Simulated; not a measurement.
# Carriers in GaN (2H polytype, cell built by hand)

How do electrons and holes move in GaN (2H polytype, cell built by hand)? Find the band edges, their curvature and the transport coefficients against doping.

Program: an electronic-structure code. Level of theory: DFT r2SCAN, scalar-relativistic, plane waves, PAW; PAW set soft_1. Results are calculated unless marked as measured.

**Measured values to reproduce.**

“Vacancy defect in bulk and at (10overline10) surface of GaN: A combined first-principles theoretical and experimental analysis” (2017, arxiv:1710.05670) quotes from earlier work for GaN, wurtzite (bulk w-GaN, literature): lattice constant a (a, Expt. column of Table I) 3.189 Å; lattice constant c (c, Expt. column of Table I) 5.186 Å.

“Thermoelectric Properties of GaN with Carrier Concentration Modulation: An Experimental and Theoretical Investigation” (2020, arxiv:2008.11387) quotes from earlier work for GaN, wurtzite (bulk crystal): band gap (direct gap at Gamma, literature experimental value) 3.4 eV [Rounded literature gap quoted in passing in the theory part; sample, method and …].

For GaN, wurtzite (literature value used as model input), “Temperature dependent photon emission spectra of free excitons in phonon field of GaN” (2005, arxiv:cond-mat/0501724) quotes earlier work: effective mass (electron effective mass, quoted measured value) 0.2 m0 [literature value quoted in passing as well measured; method, direction and temperature …].

## 1. Starting point

It takes space group P6_3mc (No. 186, hexagonal). The conventional cell has a = 3.189 Å, b = 3.189 Å, c = 5.208 Å, α = 90.00°, β = 90.00°, γ = 120.00°. Ga has 4 N at 1.95 Å nearest. Nearest to N lie 4 Ga at 1.95 Å. Farther neighbours and most contacts between anions are not listed.

As a file:

```cif
data_structure
_symmetry_space_group_name_H-M 'P 1'
_symmetry_Int_Tables_number 1
_cell_length_a 3.1890
_cell_length_b 3.1890
_cell_length_c 5.2076
_cell_angle_alpha 90.000
_cell_angle_beta 90.000
_cell_angle_gamma 120.000
_cell_volume 45.86
loop_
_atom_site_label
_atom_site_type_symbol
_atom_site_fract_x
_atom_site_fract_y
_atom_site_fract_z
_atom_site_occupancy
Ga1 Ga 0.33333 0.66667 0.00000 1
Ga2 Ga 0.66667 0.33333 0.50000 1
N3 N 0.33333 0.66667 0.37500 1
N4 N 0.66667 0.33333 0.87500 1
```

## 2. A first look on a coarse mesh

A coarse mesh with broad smearing shows cheaply whether there is a gap and how far the cell is from rest. The later settings follow from it.

The input, input.yaml:

```yaml
crystal:
  lattice:
    - [3.189, 0.0, 0.0]
    - [-1.5945, 2.761755, 0.0]
    - [0.0, 0.0, 5.207615]
  atoms:
    - { symbol: Ga, position: [0.333333, 0.666667, 0.0] }
    - { symbol: Ga, position: [0.666667, 0.333333, 0.5] }
    - { symbol: "N", position: [0.333333, 0.666667, 0.375] }
    - { symbol: "N", position: [0.666667, 0.333333, 0.875] }
kpoints:
  mp_grid: { grid: [6, 6, 4] }
hamiltonian:
  xc: r2scan
  pseudopotentials: { kind: paw, paw: { folder: soft_1 } }
scf:
  occupations: { method: gaussian, width: 0.1 }
output:
  forces: true
  stress: true
  eigenvalues: true
basis:
  ecutwfc: 600.0
```

The run is started by

```console
$ dft run input.yaml --threads 4 --pin off --max-ram 9216MiB --backend cpu --events-out ev --progress --plain --runs-dir out
```

Numbers of over 12 decimals in the logs are rounded to 6 here.

The program printed:

```text
Warning: the atoms were moved onto the symmetric positions of the space group found under crystal.symmetry.tolerance 1.0e-5 (fractional; no operation is sought that the atoms, as they stand in a round, miss by more than twice it, and no atom is moved by as much as it), and the run uses the moved positions. Before a round's move an operation carried an atom to 3.19e-6 Å from where it should land, the largest such dist [...]
Engine: dft, x86_64-unknown-linux-gnu
Pseudopotentials: kind: paw
Pseudopotential: Ga, paw, valence charge 13, recommended cutoff 500 eV (meta_gga), soft_1/Ga.paw
Pseudopotential: N, paw, valence charge 5, recommended cutoff 500 eV (meta_gga), soft_1/N.paw
Functional definition: r2SCAN
  parameter k0 = 0.174
  parameter k1 = 0.065
  parameter a1 = 4.9479
  exchange = r2scan_x(k0 = k0, k1 = k1, a1 = a1)
  correlation = r2scan_c
Crystal: 4 atoms, lattice volume = 45.865 Å³
Basis set: ecut = 600 eV, 1521 PW (Γ), exchange–correlation on 108×108×180 points (64 copies of the dense FFT grid, shifted against one another)
Bands: 22, of which v1, the nominal top of the filled ones, is band 18 counted from 1 (17 counted from 0)
Symmetry: 12 space group operations
Space group: P63mc (ITA 186), of the structure as read, at distance tolerance 3.6e-5 Å
k-points: 21 of 144 (time reversal used)
Non-local potential: Ga, projectors of the file, l = 0: 2, l = 1: 2, l = 2: 3, l = 3: 1
Non-local potential: N, projectors of the file, l = 0: 2, l = 1: 2, l = 2: 1
PAW form: soft (Blöchl's): semilocal exchange-correlation on the pseudo side does not see the compensation charge
PAW frozen core: Ga, regenerated for the run's functional (the file was generated under x = pbe(κ = 0.804, μ = 0.219515), c = pbe(β = 0.066725))
PAW frozen core: N, regenerated for the run's functional (the file was generated under x = pbe(κ = 0.804, μ = 0.219515), c = pbe(β = 0.066725))
PAW one-centre angular grid: Ga, 590 points (default); XC on 160 Gauss nodes
PAW one-centre angular grid: N, 302 points (default); XC on 160 Gauss nodes
Initial density: superposition of atomic densities (chi_scale 0.1, normalization cell, long waves kept (reshape's long-wave potential 0.00 eV rms))
Initial wavefunctions: pseudopotential atomic-orbital guess
Functional: x = r2scan, c = r2scan; τ floored in thin density (d = 2e-4 eV/Å³)
SCF iter   1: F=—  HF=-8353.729192 eV  |F-HF|=—  |Δ(HF+E_count)|=         —  Δρ=1.16e-1  dr2=4.91e0  dr2_τ=5.63e-1  ethr=3.10e-3  ⟨swp⟩=4.0  Hψ=1770  notcnv=0
preconditioner: auto → Resta (q_TF=auto, 2.620 Å⁻¹)  ε∞=4.4  [insulator: Δε(μ)=2.828 eV  Ē_g=17.823 eV  σ=0.100 eV  W_gap=1.00  n_scr=22 (ndim 8)  ℏωp=32.9 eV  f_vac=0.000  D(μ)=0.00/eV (n_scr^D=0)  ε∞_Penn≈4.4]
SCF iter   2: F=—  HF=-8352.707721 eV  |F-HF|=—  |Δ(HF+E_count)|=    1.02e0  Δρ=5.18e-2  dr2=6.83e-1  dr2_τ=7.25e-2  ethr=3.10e-3  ⟨swp⟩=2.2  Hψ=1098  notcnv=0
SCF iter   3: F=—  HF=-8352.782681 eV  |F-HF|=—  |Δ(HF+E_count)|=   7.50e-2  Δρ=1.79e-2  dr2=1.14e-1  dr2_τ=8.01e-3  ethr=1.90e-3  ⟨swp⟩=2.0  Hψ=546  notcnv=0
SCF iter   4: F=—  HF=-8352.777269 eV  |F-HF|=—  |Δ(HF+E_count)|=   5.41e-3  Δρ=3.64e-3  dr2=4.07e-3  dr2_τ=2.59e-4  ethr=3.15e-4  ⟨swp⟩=2.8  Hψ=874  notcnv=0
SCF iter   5: F=—  HF=-8352.780764 eV  |F-HF|=—  |Δ(HF+E_count)|=   3.50e-3  Δρ=2.31e-3  dr2=1.58e-3  dr2_τ=5.49e-5  ethr=1.13e-5  ⟨swp⟩=2.0  Hψ=900  notcnv=0
SCF iter   6: F=—  HF=-8352.779216 eV  |F-HF|=—  |Δ(HF+E_count)|=   1.55e-3  Δρ=4.58e-4  dr2=1.12e-4  dr2_τ=4.76e-6  ethr=4.38e-6  ⟨swp⟩=2.0  Hψ=836  notcnv=0
SCF iter   7: F=—  HF=-8352.779238 eV  |F-HF|=—  |Δ(HF+E_count)|=   2.26e-5  Δρ=1.53e-4  dr2=1.17e-5  dr2_τ=5.41e-7  ethr=3.11e-7  ⟨swp⟩=2.1  Hψ=832  notcnv=0
SCF iter   8: F=—  HF=-8352.779243 eV  |F-HF|=—  |Δ(HF+E_count)|=   5.06e-6  Δρ=2.10e-5  dr2=2.06e-7  dr2_τ=8.12e-9  ethr=3.26e-8  ⟨swp⟩=2.1  Hψ=783  notcnv=0
SCF iter   9: F=-8352.779243 eV  HF=-8352.779243 eV  |F-HF|=3.42e-9  |Δ(HF+E_count)|=   9.53e-8  Δρ=4.92e-6  dr2=8.70e-9  dr2_τ=1.45e-10  ethr=2.78e-10  ⟨swp⟩=5.0  Hψ=2175  notcnv=0
SCF 1 converged in 9 iterations: F = -8352.779243 eV  dr2 = 8.70e-9
  greatest PAW one-centre occupation: 0.994 electrons in one spin orbital (limit 2), on the Ga atom at site 0 (counted from 0), in its partial waves of l = 2
SCF converged after 9 iterations
Free energy (F): -8352.779243 eV
Harris-Foulkes:  -8352.779243 eV  (|F-HF|=3.42e-9)
Internal energy: -8352.779243 eV  (E = F + TS)
E sigma→0 (E₀):  -8352.779243 eV
Fermi energy:    10.499213 eV
--- Per-component energies (eV) ---
  E_band       = -33.924942
  E_kinetic    = 480.398411
  E_local      = -2844.686442  (includes V_loc(G=0)·N_el)
  E_nonlocal   = -105.689550
  E_hartree    = 1802.965537
  E_xc         = -231.464580
  E_vxc        = -279.699183  (∫ρ·V_xc dr)
  E_paw        = -4283.446288  (= ΣΔE_a)
  E_vpaw       = -905.428398  (= ΣTr[D̂ρ^β])
  E_aug_tail   = 0.000002  (compensation charges beyond the density's cutoff)
  E_vtau       = 15.247651  (kinetic-family band-sum trace: ∫τ·v_τ [+ j·A + Jᵃ·Aᵃ] dr)
  E_ewald      = -3169.491073
  E_core_change = -1.365260  (= ΣΔE_core)
  E_smearing   = -0.000000  (= −TS)
  E_closure    = 0.000000  (closes the sum)
  Σ components = -8352.779243   (vs F -8352.779243, Δ=0.00e0)
--- Forces (eV/Å), atoms counted from 1 ---
  atom   1  Ga     0.00000000    -0.00000000    -0.08480347
  atom   2  Ga     0.00000000     0.00000000    -0.08480347
  atom   3  N      0.00000000     0.00000000     0.08480958
  atom   4  N     -0.00000000    -0.00000000     0.08480958
  max |Σ_I F_I| component: 1.22e-5 eV/Å
--- Stress (GPa, compression-positive) ---
       -1.556778       0.000000      -0.000000
        0.000000      -1.556778       0.000000
       -0.000000       0.000000      -1.738983
  P = ⅓ Tr σ = -1.6175 GPa (-16.175 kbar)
--- Band table (eV; the first three rows and the last of 21) ---
  k-point 0: bands = [... 14 lower, 8.3038, 9.2858, 9.3605, 9.3605, 11.6349, 14.1690, 19.2441, 19.9279]
  k-point 1: bands = [... 14 lower, 8.4519, 8.4519, 9.1992, 9.1992, 12.8500, 14.2621, 18.8341, 19.5687]
  k-point 2: bands = [... 14 lower, 8.8189, 8.8189, 8.8189, 8.8189, 14.0821, 14.0821, 18.4967, 18.4967]
  k-point 20: bands = [... 14 lower, 5.1059, 5.1059, 7.8112, 7.8112, 16.3111, 16.3111, 17.1736, 17.1736]
```

The job ended after 4.3 s (4 threads of Intel Xeon at 2.50GHz (Skylake/Cascade Lake), shared host; peak memory 0.46 GiB; 14 s of CPU time).

A gap read on the k-mesh alone can miss the band edges.

This step gave:

```
free energy                         : -8352.7792 eV
pressure                            : -1.618 GPa
energy per atom                     : -2088.1948 eV
volume per atom                     : 11.47 Å³/atom
VBM k                               : 0, 0, 0
CBM k                               : 0, 0, 0
gap on the ground-state mesh        : 2.274 eV
direct gap on the ground-state mesh : 2.274 eV
```

Force by atom:

| atom | x (eV/Å) | y (eV/Å) | z (eV/Å) | size |
| --- | --- | --- | --- | --- |
| Ga1 | 0.0000 | 0.0000 | -0.0848 | 0.0848 |
| Ga2 | 0.0000 | 0.0000 | -0.0848 | 0.0848 |
| N3 | 0.0000 | 0.0000 | 0.0848 | 0.0848 |
| N4 | 0.0000 | 0.0000 | 0.0848 | 0.0848 |

The cell starts stretched (-1.6 GPa), and the mesh shows a gap of 2.27 eV.

## 3. Relaxation

Gaps and masses hang on the geometry, which is therefore relaxed at this level first.

input.yaml, the sections that differ from step 2:

```yaml
kpoints:
  mp_grid: { grid: [9, 9, 6] }
scf:
  occupations: { method: gaussian, width: 0.02 }
output:
  forces: true
  stress: true
  eigenvalues: true
  write_density: true
  write_potential: true
  elf: true
  volumetric_format: npy
relax:
  adjacent_minimum: "off"
  f_tol: 0.005
  max_steps: 80
  cell: { stress_tol: 0.05 }
# crystal, hamiltonian, basis: as in step 2
```

The program printed:

```text
[...]
Crystal: 4 atoms, lattice volume = 45.865 Å³
Basis set: ecut = 600 eV, 1521 PW (Γ), exchange–correlation on 108×108×180 points (64 copies of the dense FFT grid, shifted against one another)
Bands: 22, of which v1, the nominal top of the filled ones, is band 18 counted from 1 (17 counted from 0)
Symmetry: 12 space group operations
[...]
k-points: 48 of 486 (time reversal used)
[...]
SCF iter   1: F=—  HF=-8353.731093 eV  |F-HF|=—  |Δ(HF+E_count)|=         —  Δρ=1.16e-1  dr2=4.90e0  dr2_τ=5.62e-1  ethr=3.10e-3  ⟨swp⟩=4.5  Hψ=4242  notcnv=0
[...]
SCF iter   9: F=-8352.783029 eV  HF=-8352.783029 eV  |F-HF|=3.38e-9  |Δ(HF+E_count)|=   9.53e-8  Δρ=4.89e-6  dr2=8.64e-9  dr2_τ=1.46e-10  ethr=2.78e-10  ⟨swp⟩=8.0  Hψ=7165  notcnv=0
SCF 1 converged in 9 iterations: F = -8352.783029 eV  dr2 = 8.64e-9
[...]
relax step   1: F+E_penalty+E_count = -8352.78302923 eV  Δ(F+E_penalty+E_count) = +0.000e0 eV  max|allowed force component| = 8.487e-2 eV/Å  Δτ_max = 0.0000 Å  P = -1.601 GPa  Ω = 45.865 Å³  (9 SCF iters, dr2 threshold 1.00e-7 eV, accepted)
Crystal: 4 atoms, lattice volume = 45.629 Å³
[...]
iter 1 solved again at ethr=1.24e-6 eV; its pass at ethr=3.10e-3 eV (dr2=4.47e-4 eV) is discarded
[...]
SCF iter   6: F=-8352.785284 eV  HF=-8352.785284 eV  |F-HF|=1.61e-8  |Δ(HF+E_count)|=   5.57e-8  Δρ=1.09e-5  dr2=3.79e-8  dr2_τ=3.30e-9  ethr=1.11e-9  ⟨swp⟩=9.0  Hψ=7637  notcnv=0
SCF 2 converged in 6 iterations: F = -8352.785284 eV  dr2 = 3.79e-8
[...]
relax step   2: F+E_penalty+E_count = -8352.78528414 eV  Δ(F+E_penalty+E_count) = -2.255e-3 eV  max|allowed force component| = 5.272e-2 eV/Å  Δτ_max = 0.0028 Å  P = -0.608 GPa  Ω = 45.629 Å³  energy of the carried Pulay correction = +5.821e-5 eV  (6 SCF iters, dr2 threshold 4.00e-7 eV, accepted)
Crystal: 4 atoms, lattice volume = 45.467 Å³
[...]
SCF iter   5: F=-8352.785806 eV  HF=-8352.785806 eV  |F-HF|=8.50e-8  |Δ(HF+E_count)|=   5.78e-8  Δρ=2.10e-5  dr2=2.75e-7  dr2_τ=3.29e-9  ethr=1.11e-9  ⟨swp⟩=8.2  Hψ=8345  notcnv=0
SCF 3 converged in 5 iterations: F = -8352.785806 eV  dr2 = 2.75e-7
relax step   3: F+E_penalty+E_count = -8352.78580612 eV  Δ(F+E_penalty+E_count) = -5.220e-4 eV  max|allowed force component| = 1.775e-2 eV/Å  Δτ_max = 0.0011 Å  P = +0.086 GPa  Ω = 45.467 Å³  energy of the carried Pulay correction = +9.841e-5 eV  (5 SCF iters, dr2 threshold 4.00e-7 eV, accepted)
[...]
relax step   4: F+E_penalty+E_count = -8352.78582999 eV  Δ(F+E_penalty+E_count) = -2.387e-5 eV  max|allowed force component| = 7.333e-3 eV/Å  Δτ_max = 0.0005 Å  P = +0.043 GPa  Ω = 45.478 Å³  energy of the carried Pulay correction = +9.587e-5 eV  (4 SCF iters, dr2 threshold 6.80e-8 eV, accepted)
[...]
relax step   5: F+E_penalty+E_count = -8352.78583360 eV  Δ(F+E_penalty+E_count) = -3.609e-6 eV  max|allowed force component| = 2.633e-4 eV/Å  Δτ_max = 0.0003 Å  P = +0.004 GPa  Ω = 45.487 Å³  energy of the carried Pulay correction = +9.353e-5 eV  (4 SCF iters, dr2 threshold 2.16e-8 eV, accepted)
[...]
SCF iter   5: F=-8352.785738 eV  HF=-8352.785738 eV  |F-HF|=0.00e0  |Δ(HF+E_count)|=  4.37e-11  Δρ=2.66e-7  dr2=1.70e-11  dr2_τ=2.46e-12  ethr=1.00e-12  ⟨swp⟩=5.0  Hψ=4679  notcnv=0
SCF 6 converged in 5 iterations: F = -8352.785738 eV  dr2 = 1.70e-11
relax step   6: F+E_penalty+E_count = -8352.78573763 eV  Δ(F+E_penalty+E_count) = +9.597e-5 eV  max|allowed force component| = 2.225e-4 eV/Å  Δτ_max = 0.0000 Å  P = +0.003 GPa  Ω = 45.487 Å³  stress off target by 5.54e-3 GPa  SCF on the basis re-selected at this cell (its energy is not comparable with the rows above)  (5 SCF iters)
basis re-selected at this cell: Δ(F+E_penalty+E_count) = +9.597e-5 eV, ΔP = -0.001 GPa vs the last step (what re-selecting the basis moved, of the pressure what is left beyond the Pulay correction that the steps carried, after the strain that the cell walked since its last selection, with what the two solves' SCF thresholds leave and, on support functions, any second-order correction that the steps lacked; it is no m [...]
SCF converged after 5 iterations
Free energy (F): -8352.785738 eV
[...]
Internal energy: -8352.785738 eV  (E = F + TS)
E sigma→0 (E₀):  -8352.785738 eV
Fermi energy:    10.647106 eV
[...]
--- Forces (eV/Å), atoms counted from 1 ---
  atom   1  Ga    -0.00000000    -0.00000000     0.00022621
  atom   2  Ga     0.00000000     0.00000000     0.00022621
  atom   3  N      0.00000000     0.00000000    -0.00021884
  atom   4  N     -0.00000000    -0.00000000    -0.00021884
  max |Σ_I F_I| component: 1.47e-5 eV/Å
--- Stress (GPa, compression-positive) ---
        0.005543       0.000000      -0.000000
        0.000000       0.005543       0.000000
       -0.000000       0.000000      -0.002716
  P = ⅓ Tr σ = 0.0028 GPa (0.028 kbar)
--- Band table (eV; the first three rows and the last of 48) ---
  k-point 0: bands = [... 14 lower, 8.4034, 9.4347, 9.4710, 9.4710, 11.8231, 14.3068, 19.4456, 20.0768]
  k-point 1: bands = [... 14 lower, 8.4717, 8.6342, 9.3963, 9.3963, 12.4970, 14.3601, 19.2379, 20.1056]
  k-point 2: bands = [... 14 lower, 8.6606, 8.6606, 9.1945, 9.1945, 13.5398, 14.4378, 18.8093, 19.2411]
  k-point 47: bands = [... 14 lower, 5.1735, 5.1735, 7.9458, 7.9458, 16.5032, 16.5032, 17.3528, 17.3528]
--- Relaxed structure (5 steps of the walk, 5 accepted, 1 SCFs on fresh bases) ---
  F+E_penalty+E_count = -8352.78573763 eV   max|allowed force component| = 2.225e-4 eV/Å   (the final SCF, on the basis selected at the relaxed cell)
  cell:  # Å, volume = 45.4869 Å³
    - [3.183141, 2.1683177291821847e-19, 0]
    - [-1.591570, 2.756681, 0]
    - [0, 0, 5.183755]
  atoms:
    - { symbol: Ga, position: [0.333333, 0.666667, -0.000888495] }
    - { symbol: Ga, position: [0.666667, 0.333333, 0.499112] }
    - { symbol: N, position: [0.333333, 0.666667, 0.375888] }
    - { symbol: N, position: [0.666667, 0.333333, 0.875888] }
```

Run time: 43 s. Hardware: 4 threads; peak memory 0.59 GiB.

Relaxation path:

| step | energy less that of the first step (eV) | largest force component (eV/Å) | pressure (GPa) | volume (Å³) |
| --- | --- | --- | --- | --- |
| 1 | 0.0000 | 0.0849 | -1.60 | 45.86 |
| 2 | -0.0023 | 0.0527 | -0.61 | 45.63 |
| 3 | -0.0028 | 0.0178 | 0.09 | 45.47 |
| 4 | -0.0028 | 0.0073 | 0.04 | 45.48 |
| 5 | -0.0028 | 0.0003 | 0.00 | 45.49 |
| 6* | -0.0027 | 0.0002 | 0.00 | 45.49 |

Relaxation steps marked * repeat the geometry before them on a plane-wave basis chosen anew for their cell, so energy and pressure can jump there.

Forces are held to the 12 operations that the run works with; a distortion that breaks them can't arise in this run.

| conventional cell, symmetrised | before | after | change |
| --- | --- | --- | --- |
| a (Å) | 3.189 | 3.183 | -0.2 % |
| b (Å) | 3.189 | 3.183 | -0.2 % |
| c (Å) | 5.208 | 5.184 | -0.5 % |
| volume (Å³/atom) | 11.47 | 11.37 | -0.8 % |

Final coordinates:

```xyz
4
Lattice="3.1831 0.0000 0.0000 -1.5916 2.7567 0.0000 0.0000 0.0000 5.1838" Properties=species:S:1:pos:R:3 pbc="T T T"
Ga    0.0000    1.8378   -0.0046
Ga    1.5916    0.9189    2.5873
N     0.0000    1.8378    1.9485
N     1.5916    0.9189    4.5404
```

This step gave:

| Quantity | Value |
| --- | --- |
| free energy | -8352.7857 eV |
| pressure | 0.002790 GPa |
| energy per atom | -2088.1964 eV |
| volume per atom | 11.37 Å³/atom |
| gap on the ground-state mesh | 2.352 eV |
| direct gap on the ground-state mesh | 2.352 eV |

ELF in the ac plane at fractional y = 0.333, with atoms of Ga and N within 0.2 Å of it. It is the smooth field of the valence electrons, not physical close to the nuclei.

Ten even steps from '0' (0.00) to '9' (0.83):
```
4222236999889997
5222247997436998
6311248995104899
6311258996215898
5211247998768998
4200136899999987
3100124689999875
1000012455666543
1000011222222222
1111111222111221
2222222210000122
2344432210000022
3566532210000012
4677653210000022
5778763210000123
6788764221111223
6777765322222224
5677664321221124
4566543211111123
3444432110000011
1233221000000001
1122111000000001
1111111122222211
2222222345665532
2222223578888764
3222224799999985
```
Columns run along a (3.2 Å), rows up along c (5.2 Å). Atoms in or near the plane, at fractional coordinates: Ga at (0.67, 0.50), N at (0.67, 0.88).

Electrostatic potential energy in the ac plane at fractional y = 0.333, with atoms of Ga and N within 0.2 Å of it. With pseudopotentials it is smooth inside the atoms' cores, unlike the true potential.

Ten even steps from '_' (-32 eV) to '@' (41 eV):
```
++========++++++==::____..--++++
++++======++++==::________..==++
++++++++++++++==..__________--++
++++++++++++++==::________..==++
****++++++****++--..______::==++
**************++++--::::--==++**
**************++++++====++++++**
************++++++++======++++++
++********++++++==============++
++++******++++====++****++====++
++++****++++====++##@@@@%%**====
++++****++++====##@@@@@@@@%%++==
++++++**++++==++##@@@@@@@@%%++==
++++++++++++====##@@@@@@@@%%++==
++++++++++++====++%%@@@@%%**====
++++++++++++++====++****++====++
++++++++++++++++==============++
************++++++========++++++
**************++++++++++++++++**
******************++++++++******
****++++++**********************
++++++++++++++******************
++++++++++++++++**************++
++++======++++++************++++
++========++++++++++++++++++++++
++==========++++++==----==++++++
```
Columns run along a (3.2 Å; values clipped at the 3rd and 97th percentile), rows up along c (5.2 Å). Atoms in or near the plane, at fractional coordinates: Ga at (0.67, 0.50), N at (0.67, 0.88).

Valence density in the ac plane at fractional y = 0.333, with atoms of Ga and N within 0.2 Å of it. It is the smooth field of the valence electrons, not physical close to the nuclei.

Ten steps, logarithmic in the rise over the least value, from '0' (0 e/Å³) to '9' (45 e/Å³):
```
1111111223343321
1100011234444321
1000011234444421
1000001234444321
0000001123444321
0000000123333211
0000000112222110
0000000011121100
0000000011111100
0000000112332110
0000000124665311
0000001246897521
1000001247998521
1111111246897521
1111111124665311
1111111112332211
1111111011111100
0011100000000000
0000000000000000
0000000000000000
0000000000000000
0000000000000000
0000000000000000
0000000000000000
0011000111111110
1111111112222211
```
Columns run along a (3.2 Å), rows up along c (5.2 Å). Atoms in or near the plane, at fractional coordinates: Ga at (0.67, 0.50), N at (0.67, 0.88).

(Continued in part 2 of 3.)

[Launcher and loader lines and one remark on files are left out of these logs.]

[Logs are printed without paths, hosts, clocks, repeated set-up lines and the standing remarks that a program may print on its own settings, such as how far it seeks lower states.]

[Hosts, paths, dates, database ids (printed as entryN), source tags and the programs' standing remarks are cut or masked in the printed files.]
